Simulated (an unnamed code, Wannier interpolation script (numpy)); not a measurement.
**HfRu: Hall response under strain**

Aim: follow the Hall conductivities of HfRu as the cell is strained.

Main program and level: unnamed code; PBE, plane waves, spinors with spin–orbit coupling; Wannier interpolation.

### 1. The starting structure

It takes space group Pm-3m (No. 221, cubic). Conventional cell: a = 3.233 Å, b = 3.233 Å, c = 3.233 Å, α = 90.00°, β = 90.00°, γ = 90.00°. Hf has 8 Ru at 2.80 Å nearest. Nearest to Ru lie 8 Hf at 2.80 Å. Farther neighbours are not listed.

As a file:

```cif
data_structure
_symmetry_space_group_name_H-M 'P 1'
_symmetry_Int_Tables_number 1
_cell_length_a 3.2330
_cell_length_b 3.2330
_cell_length_c 3.2330
_cell_angle_alpha 90.000
_cell_angle_beta 90.000
_cell_angle_gamma 90.000
_cell_volume 33.79
loop_
_atom_site_label
_atom_site_type_symbol
_atom_site_fract_x
_atom_site_fract_y
_atom_site_fract_z
_atom_site_occupancy
Hf1 Hf 0.00000 0.00000 0.00000 1
Ru2 Ru 0.50000 0.50000 0.50000 1
```

The cell is taken from the Crystallography Open Database. 

### 2. Self-consistent run, the unnamed code

Without spin–orbit coupling the spin Hall conductivity of a non-magnetic crystal vanishes, so the run uses two-component states. It also sets the energy scale for the windows of the Wannier step. A path through the zone is solved too, as a test for the model.

Contents of input.yaml:

```yaml
crystal:
  lattice:
    - [3.233, 0.0, 0.0]
    - [0.0, 3.233, 0.0]
    - [0.0, 0.0, 3.233]
  atoms:
    - { symbol: Hf, position: [0.0, 0.0, 0.0] }
    - { symbol: Ru, position: [0.5, 0.5, 0.5] }
kpoints:
  mp_grid: { grid: [7, 7, 7] }
  band_path:
    path:
      - [0.0, 0.0, 0.0]
      - [0.0, 0.5, 0.0]
      - [0.5, 0.5, 0.0]
      - [0.0, 0.0, 0.0]
      - [0.5, 0.5, 0.5]
      - [0.0, 0.5, 0.0]
    npoints: 15
scf:
  occupations: { method: fermi_dirac, width: 0.05 }
  n_extra_bands: 26
  max_iter: 120
hamiltonian:
  xc: pbe
magnetization:
  noncollinear: true
  spin_orbit: true
output:
  write_bands: true
  eigenvalues: true
checkpoint:
  write: ck
```

Launch:

```sh
$ dft run input.yaml --threads 2 --pin off --max-ram 5120MiB --backend cpu --events-out ev --progress --plain --runs-dir out
```

Numbers of over 12 decimals in the logs are rounded to 6 here.

What it wrote:

```text
scf.n_extra_bands = 26 over 42 filled bands (N_el = 42.0): the run solves 68 bands
Engine: dft, aarch64-unknown-linux-gnu
Pseudopotentials: kind: paw_fr
Pseudopotential: Hf, paw_fr, valence charge 26, recommended cutoff 420 eV (normal), Hf.paw#standard-fr
Pseudopotential: Ru, paw_fr, valence charge 16, recommended cutoff 420 eV (normal), Ru.paw#standard-fr
Functional definition: PBE
[...]
k-point 0: bands = [... 38 lower, 21.0711, 21.0711, 21.2961, 21.2961, 24.8875, 24.8875, 24.8875, 24.8875, ... 22 higher]
  k-point 1: bands = [... 38 lower, 21.1111, 21.1111, 21.3359, 21.3359, 24.4017, 24.4017, 25.0304, 25.0304, ... 22 higher]
  k-point 2: bands = [... 38 lower, 21.1070, 21.1070, 21.5840, 21.5840, 23.2482, 23.2482, 24.9786, 24.9786, ... 22 higher]
  k-point 19: bands = [... 38 lower, 20.9101, 20.9101, 20.9137, 20.9137, 23.1551, 23.1551, 23.1775, 23.1775, ... 22 higher]
[key lines of the parts left out:]
SCF converged after 10 iterations
Magnetization: |M| = 0.0000 μB,  M = (+0.0000, +0.0000, +0.0000) μB
Free energy (F): -21621.822895 eV
Fermi energy:    22.799618 eV
```

It took 18 s on 2 threads of Arm Neoverse V1, shared host; peak memory 0.51 GiB; 36 s of CPU time.

Read from the output:

```
Fermi energy : 22.80 eV
```

The run, held to time reversal, converged; its Fermi energy lies at 22.80 eV on this program's zero.

### 3. The Wannier set

Hall sums need up to millions of k-points, far too many to solve directly. Wannier functions carry the Hamiltonian from a coarse mesh to any point. States in the frozen window are kept exactly on the mesh, and the wide outer window gives the s and p orbitals states to project on.

Trial orbitals: Hf 6s, Hf 6p, Hf 5d, Ru 5s, Ru 5p and Ru 4d (36 spinor functions). The windows are counted from the Fermi energy of the run before: outer to 37.8 eV above it, frozen to 3.0 eV.

input.yaml, the sections that differ from step 2:

```yaml
kpoints:
  mp_grid: { grid: [7, 7, 7] }
checkpoint:
  read: ck
output:
  wannier:
    kmesh: [4, 4, 4]
    projections:
      - { species: Hf, l: s, shell: 6 }
      - { species: Hf, l: p, shell: 6 }
      - { species: Hf, l: d, shell: 5 }
      - { species: Ru, l: s, shell: 5 }
      - { species: Ru, l: p, shell: 5 }
      - { species: Ru, l: d, shell: 4 }
    seedname: w
    disentanglement: { window: [14.78, 60.58], frozen_window: [14.78, 25.8] }
# crystal, scf, hamiltonian, magnetization: as in step 2
```

What it wrote:

```text
Hf: the file doesn't list 6p, so it is added from the neutral free atom; the dataset's partial waves leave at most 7.4e-4 of an orbital's norm unspanned inside its sphere
Ru: the file doesn't list 5p, so it is added from the neutral free atom; the dataset's partial waves leave at most 2.3e-2 of an orbital's norm unspanned inside its sphere
[...]
Crystal: 2 atoms, lattice volume = 33.792 Å³
[...]
k-point 0: bands = [... 38 lower, 21.0711, 21.0711, 21.2961, 21.2961, 24.8875, 24.8875, 24.8875, 24.8875, ... 22 higher]
  k-point 1: bands = [... 38 lower, 21.1111, 21.1111, 21.3359, 21.3359, 24.4017, 24.4017, 25.0304, 25.0304, ... 22 higher]
  k-point 2: bands = [... 38 lower, 21.1070, 21.1070, 21.5840, 21.5840, 23.2482, 23.2482, 24.9786, 24.9786, ... 22 higher]
  k-point 19: bands = [... 38 lower, 20.9101, 20.9101, 20.9137, 20.9137, 23.1551, 23.1551, 23.1775, 23.1775, ... 22 higher]
[key lines of the parts left out:]
SCF converged after 2 iterations
Magnetization: |M| = 0.0000 μB,  M = (+0.0000, +0.0000, +0.0000) μB
Free energy (F): -21621.822895 eV
Fermi energy:    22.799621 eV
```

Run time: 34 s. Hardware: 2 threads; peak memory 0.76 GiB.

The run warns that some states missed the solver's threshold; the test on the path below shows whether that reached the model.

The run wrote the overlaps, projections and energies for the next step.

### 4. Sums over the zone

Now the model is summed over the zone. Several meshes show the convergence; the finer ones use the symmetry of the state to skip equivalent points.

A script picks the subspace from the projections, lowers the spread by a short descent, and takes spin and orbital operators from the orthonormalised projections. Pairs of states closer than 0.02 eV are damped in the spin and orbital sums (the key broadening serves the optics alone). Meshes are rounded to multiples of the Wannier mesh, and the results are averaged over the point group, which imposes its zeros and equalities. The tops of the windows are set anew from the energies on the Wannier mesh. 

Contents of berry.in:

```
seed = w
model = projections
fermi_energy = 22.79962
temperature = 300
threads = 2
electrons = 12
meshes = 20 20 20  44 44 44  64 64 64
reduce_mesh = true
outer_window = 14.78 59.26
frozen_window = 14.78 25.80
subspace_iterations = 15
spread_steps = 150
start = atomic
broadening = 0.1
bands_file = bands.tsv
path = 0 0 0  0 0.5 0  0.5 0.5 0  0 0 0  0.5 0.5 0.5  0 0.5 0
check_window = 1.5
```

Launch:

```sh
$ python berry.py berry.in
```

What it wrote:

```text
Wannier interpolation of Berry-phase quantities

 bands 102, functions 36, k-points 64 (4 4 4), neighbours 6
 states in the outer window: 60 to 70; frozen: 16 to 20
 subspace: Omega_I = 34.4623 A^2 after 15 iterations; least singular value of the projections 3.67e-02; spread descent 44 steps; share on the trial orbitals 0.9870
 total spread 55.7757 A^2
   n      centre (A)                     spread (A^2)
   1    0.0001    0.0000    0.0000     1.7879
   2    0.0000    0.0002    0.0000     1.7879
   3    0.0000    0.0000   -0.0001     2.4334
   4    0.0000    0.0000   -0.0002     2.4334
   5   -0.0002    0.0000    0.0000     2.4331
   6    0.0000    0.0000    0.0000     2.4331
[...]
sums are averaged over 96 operations of the point group (48 with time reversal)
 Fermi level of the model for 12 electrons at 300 K: 22.7866 eV (-13 meV from the typed one)

 bands on the path within 1.5 eV of the Fermi level: miss against the run's own, r.m.s. 33.5 meV, largest 158 meV (634 levels)
 model ready after 11 s

 anomalous Hall conductivity at the Fermi level (S/cm)
   mesh            T = 0: yz          zx          xy    |  T: yz          zx          xy       seconds   points summed
   20   20   20          0.0         0.0         0.0  |         0.0         0.0         0.0      11.9      8000
   44   44   44          0.0         0.0         0.0  |         0.0         0.0         0.0       5.4      3584
   64   64   64          0.0         0.0         0.0  |         0.0         0.0         0.0      15.7     10560
 mesh 20 20 20: spin Hall z:xy x:yz y:zx     172.3     172.3     172.3; orbital    3217.5    3217.5    3217.5; Nernst   0.000   0.000   0.000
 mesh 44 44 44: spin Hall z:xy x:yz y:zx     161.2     161.2     161.2; orbital    3108.5    3108.5    3108.5; Nernst   0.000   0.000   0.000
 mesh 64 64 64: spin Hall z:xy x:yz y:zx     159.3     159.3     159.3; orbital    3135.4    3135.4    3135.4; Nernst   0.000   0.000   0.000
 largest part removed by the averaging on the shifted mesh 20 20 20 (noise of model and mesh): ahc 0, shc 25, ohc 213

 at the Fermi level, T = 300 K: states below 12.000, density of states 0.362 /eV a cell
[...]
plasma energies xx yy zz (eV):    4.167    4.167    4.167
[...]
spin Hall conductivity ((hbar/e) S/cm); rows current, columns field
   x         0.0        0.0        0.0
             0.0        0.0      159.3
             0.0     -159.3        0.0
   y         0.0        0.0     -159.3
             0.0        0.0        0.0
           159.3        0.0        0.0
   z         0.0      159.3        0.0
          -159.3        0.0        0.0
             0.0        0.0        0.0
 orbital (atom-centred) Hall conductivity ((hbar/e) S/cm); rows current, columns field
   x         0.0        0.0        0.0
             0.0        0.0     3135.4
             0.0    -3135.4        0.0
   y         0.0        0.0    -3135.4
             0.0        0.0        0.0
          3135.4        0.0        0.0
   z         0.0     3135.4        0.0
         -3135.4        0.0        0.0
             0.0        0.0        0.0
[...]
done after 44 s
```

Elapsed: 44 s, on 2 threads; peak memory 0.36 GiB; 79 s of CPU time.

The model follows the run's bands within 1.5 eV of the Fermi energy to 33 meV r.m.s. and 158 meV at worst, inside the 50 and 400 meV that were set as limits.

On the meshes from coarse to fine the spin Hall component z:xy at 300 K reads 172, 161 and 159 (hbar/e) S/cm. The last step changes it by about 1 %, so at the Fermi energy the sum has settled for this model.

T = 300 K, mesh [64, 64, 64]. Spin Hall conductivity, z:xy = x:yz = y:zx against shift of the Fermi energy, zero at the neutral filling:

shift of the Fermi energy (eV), spin Hall conductivity, z:xy = x:yz = y:zx ((hbar/e) S/cm) and a bar from the least value:
```
    -1.50         -8 
    -1.35         19 #
    -1.20         63 ###
    -1.05         80 ####
    -0.95         92 #####
    -0.80        104 #####
    -0.65        110 #####
    -0.50        116 ######
    -0.35        123 ######
    -0.20        132 #######
    -0.05        145 #######
     0.00        159 ########
     0.05        184 #########
     0.20        232 ###########
     0.35        355 #################
     0.50        622 #############################
     0.65        558 ###########################
     0.80        529 #########################
     0.95        469 ######################
     1.05        572 ###########################
     1.20        632 ##############################
     1.35        463 ######################
     1.50        288 ##############
```

### 5. SCF on spinors, the unnamed code

The cell is changed (volume strain -0.030, counted from the unstrained cell), and the chain is run anew.

The cell differs from the one that the last finished run ended in (a 3.233 → 3.200 Å, b 3.233 → 3.200 Å, c 3.233 → 3.200 Å).

input.yaml, the sections that differ from step 3:

```yaml
crystal:
  lattice:
    - [3.2003412, 0.0, 0.0]
    - [0.0, 3.2003412, 0.0]
    - [0.0, 0.0, 3.2003412]
  atoms:
    - { symbol: Hf, position: [0.0, 0.0, 0.0] }
    - { symbol: Ru, position: [0.5, 0.5, 0.5] }
kpoints:
  mp_grid: { grid: [7, 7, 7] }
  band_path:
    path:
      - [0.0, 0.0, 0.0]
      - [0.0, 0.5, 0.0]
      - [0.5, 0.5, 0.0]
      - [0.0, 0.0, 0.0]
      - [0.5, 0.5, 0.5]
      - [0.0, 0.5, 0.0]
    npoints: 15
output:
  write_bands: true
  eigenvalues: true
checkpoint:
  write: ck
# scf, hamiltonian, magnetization: as in step 3
```

Launch:

```sh
$ dft run input.yaml --threads 2 --pin off --max-ram 5120MiB --backend cpu --events-out ev --progress --plain --runs-dir out
```

What it wrote:

```text
[...]
Crystal: 2 atoms, lattice volume = 32.778 Å³
Basis set: ecut = 420 eV, 619 PW (Γ)
Bands: 68, of which v1, the nominal top of the filled ones, is band 42 counted from 1 (41 counted from 0)
Symmetry: 48 space group operations + 48 with time reversal
[...]
k-points: 20 of 343
Projection manifold: j_resolved (fully-relativistic pseudo-atomic orbitals)
[...]
k-point 0: bands = [... 38 lower, 21.7981, 21.7981, 22.0240, 22.0240, 25.7389, 25.7389, 25.7389, 25.7389, ... 22 higher]
  k-point 1: bands = [... 38 lower, 21.8402, 21.8402, 22.0675, 22.0675, 25.2246, 25.2246, 25.8950, 25.8950, ... 22 higher]
  k-point 2: bands = [... 38 lower, 21.8395, 21.8395, 22.3304, 22.3304, 24.0113, 24.0113, 25.8761, 25.8761, ... 22 higher]
  k-point 19: bands = [... 38 lower, 21.6396, 21.6396, 21.6610, 21.6610, 23.9745, 23.9745, 23.9989, 23.9989, ... 22 higher]
[key lines of the parts left out:]
SCF converged after 10 iterations
Magnetization: |M| = 0.0000 μB,  M = (+0.0000, +0.0000, +0.0000) μB
Free energy (F): -21621.783689 eV
Fermi energy:    23.602039 eV
```

Elapsed: 18 s, on 2 threads; peak memory 0.51 GiB.

Numbers from this step:

| Quantity | Value |
| --- | --- |
| Fermi energy | 23.60 eV |

The run, held to time reversal, converged; its Fermi energy lies at 23.60 eV on this program's zero.

### 6. Overlaps and projections

The Wannier step is made anew for this run.

Trial orbitals: Hf 6s, Hf 6p, Hf 5d, Ru 5s, Ru 5p and Ru 4d (36 spinor functions). The windows are counted from the Fermi energy of the run before: outer to 38.6 eV above it, frozen to 3.0 eV.

input.yaml, the sections that differ from step 5:

```yaml
kpoints:
  mp_grid: { grid: [7, 7, 7] }
checkpoint:
  read: ck
output:
  wannier:
    kmesh: [4, 4, 4]
    projections:
      - { species: Hf, l: s, shell: 6 }
      - { species: Hf, l: p, shell: 6 }
      - { species: Hf, l: d, shell: 5 }
      - { species: Ru, l: s, shell: 5 }
      - { species: Ru, l: p, shell: 5 }
      - { species: Ru, l: d, shell: 4 }
    seedname: w
    disentanglement: { window: [15.44, 62.16], frozen_window: [15.44, 26.6] }
# crystal, scf, hamiltonian, magnetization: as in step 5
```

What it wrote:

```text
[...]
Crystal: 2 atoms, lattice volume = 32.778 Å³
Basis set: ecut = 420 eV, 619 PW (Γ)
Bands: 68, of which v1, the nominal top of the filled ones, is band 42 counted from 1 (41 counted from 0)
Symmetry: 48 space group operations + 48 with time reversal
[...]
k-points: 20 of 343
Projection manifold: j_resolved (fully-relativistic pseudo-atomic orbitals)
[...]
k-point 0: bands = [... 38 lower, 21.7981, 21.7981, 22.0240, 22.0240, 25.7389, 25.7389, 25.7389, 25.7389, ... 22 higher]
  k-point 1: bands = [... 38 lower, 21.8402, 21.8402, 22.0675, 22.0675, 25.2246, 25.2246, 25.8950, 25.8950, ... 22 higher]
  k-point 2: bands = [... 38 lower, 21.8395, 21.8395, 22.3304, 22.3304, 24.0113, 24.0113, 25.8761, 25.8761, ... 22 higher]
  k-point 19: bands = [... 38 lower, 21.6396, 21.6396, 21.6610, 21.6610, 23.9745, 23.9745, 23.9990, 23.9990, ... 22 higher]
[key lines of the parts left out:]
SCF converged after 2 iterations
Magnetization: |M| = 0.0000 μB,  M = (+0.0000, +0.0000, +0.0000) μB
Free energy (F): -21621.783689 eV
Fermi energy:    23.602039 eV
```

Run time: 33 s. Hardware: 2 threads; peak memory 0.75 GiB.

The run warns that some states missed the solver's threshold; the test on the path below shows whether that reached the model.

The run wrote the overlaps, projections and energies for the next step.

### 7. Interpolation on dense meshes

The script again builds its own model from the overlaps and sums it.

Contents of berry.in:

```
seed = w
model = projections
fermi_energy = 23.60204
temperature = 300
threads = 2
electrons = 12
meshes = 20 20 20  44 44 44  64 64 64
reduce_mesh = true
outer_window = 15.44 60.75
frozen_window = 15.44 26.60
subspace_iterations = 15
spread_steps = 150
start = atomic
l_leaves_out = 2 5  # p shells of the metals
broadening = 0.2
bands_file = bands.tsv
path = 0 0 0  0 0.5 0  0.5 0.5 0  0 0 0  0.5 0.5 0.5  0 0.5 0
check_window = 1.5
```

Launch:

```sh
$ python berry.py berry.in
```

What it wrote:

```text
Wannier interpolation of Berry-phase quantities

 bands 102, functions 36, k-points 64 (4 4 4), neighbours 6
 states in the outer window: 60 to 70; frozen: 16 to 20
 subspace: Omega_I = 34.1367 A^2 after 15 iterations; least singular value of the projections 3.42e-02; spread descent 143 steps; share on the trial orbitals 0.9871
 total spread 41.3101 A^2
   n      centre (A)                     spread (A^2)
   1    0.9069    0.0002    0.0000     1.3236
   2   -0.9069   -0.0002    0.0000     1.3236
   3    0.0000    0.0000    0.9068     1.3237
   4    0.0000    0.0000   -0.9068     1.3237
   5   -0.9068    0.0003    0.0000     1.3236
   6    0.9068   -0.0003    0.0000     1.3236
[...]
sums are averaged over 96 operations of the point group (48 with time reversal)
 Fermi level of the model for 12 electrons at 300 K: 23.6183 eV (+16 meV from the typed one)

 bands on the path within 1.5 eV of the Fermi level: miss against the run's own, r.m.s. 41.6 meV, largest 293 meV (580 levels)
 model ready after 19 s

 anomalous Hall conductivity at the Fermi level (S/cm)
   mesh            T = 0: yz          zx          xy    |  T: yz          zx          xy       seconds   points summed
   20   20   20          0.0         0.0         0.0  |         0.0         0.0         0.0      12.9      8000
   44   44   44          0.0         0.0         0.0  |         0.0         0.0         0.0       5.9      3584
   64   64   64          0.0         0.0         0.0  |         0.0         0.0         0.0      17.1     10560
 mesh 20 20 20: spin Hall z:xy x:yz y:zx     197.7     197.7     197.7; orbital    2769.3    2769.3    2769.3; Nernst   0.000   0.000   0.000
 mesh 44 44 44: spin Hall z:xy x:yz y:zx     193.0     193.0     193.0; orbital    2688.8    2688.8    2688.8; Nernst   0.000   0.000   0.000
 mesh 64 64 64: spin Hall z:xy x:yz y:zx     180.9     180.9     180.9; orbital    2720.1    2720.1    2720.1; Nernst   0.000   0.000   0.000
 largest part removed by the averaging on the shifted mesh 20 20 20 (noise of model and mesh): ahc 0, shc 32, ohc 128

 at the Fermi level, T = 300 K: states below 12.000, density of states 0.405 /eV a cell
[...]
plasma energies xx yy zz (eV):    4.315    4.315    4.315
[...]
spin Hall conductivity ((hbar/e) S/cm); rows current, columns field
   x         0.0        0.0        0.0
             0.0        0.0      180.9
             0.0     -180.9        0.0
   y         0.0        0.0     -180.9
             0.0        0.0        0.0
           180.9        0.0        0.0
   z         0.0      180.9        0.0
          -180.9        0.0        0.0
             0.0        0.0        0.0
 orbital (atom-centred) Hall conductivity ((hbar/e) S/cm); rows current, columns field
   x         0.0        0.0        0.0
             0.0        0.0     2720.1
             0.0    -2720.1        0.0
   y         0.0        0.0    -2720.1
             0.0        0.0        0.0
          2720.1        0.0        0.0
   z         0.0     2720.1        0.0
         -2720.1        0.0        0.0
             0.0        0.0        0.0
[...]
done after 55 s
```

The job ended after 55 s (2 threads; peak memory 0.45 GiB; 94 s of CPU time).

The model follows the run's bands within 1.5 eV of the Fermi energy to 42 meV r.m.s. and 293 meV at worst, inside the 50 and 400 meV that were set as limits.

On the meshes from coarse to fine the spin Hall component z:xy at 300 K reads 198, 193 and 181 (hbar/e) S/cm. The last step changes it by about 7 %.

(Part 1 of 2 ends here.)

[Logs and program files are shortened in this print: banners, set-up blocks, solver, clock and traceback lines can be left out without a mark of their own.]

[Logs are printed without paths, hosts, clocks, repeated set-up lines and the standing remarks that a program may print on its own settings, such as how far it seeks lower states.]

[Hosts, paths, dates, database ids (printed as entryN), source tags and the programs' standing remarks are cut or masked in the printed files.]

[Where a cell is said to come from a database of computed structures, the database is the Materials Project.]

[Lattice constants of own cells that a recipe calls measured were typed without a cited source.]
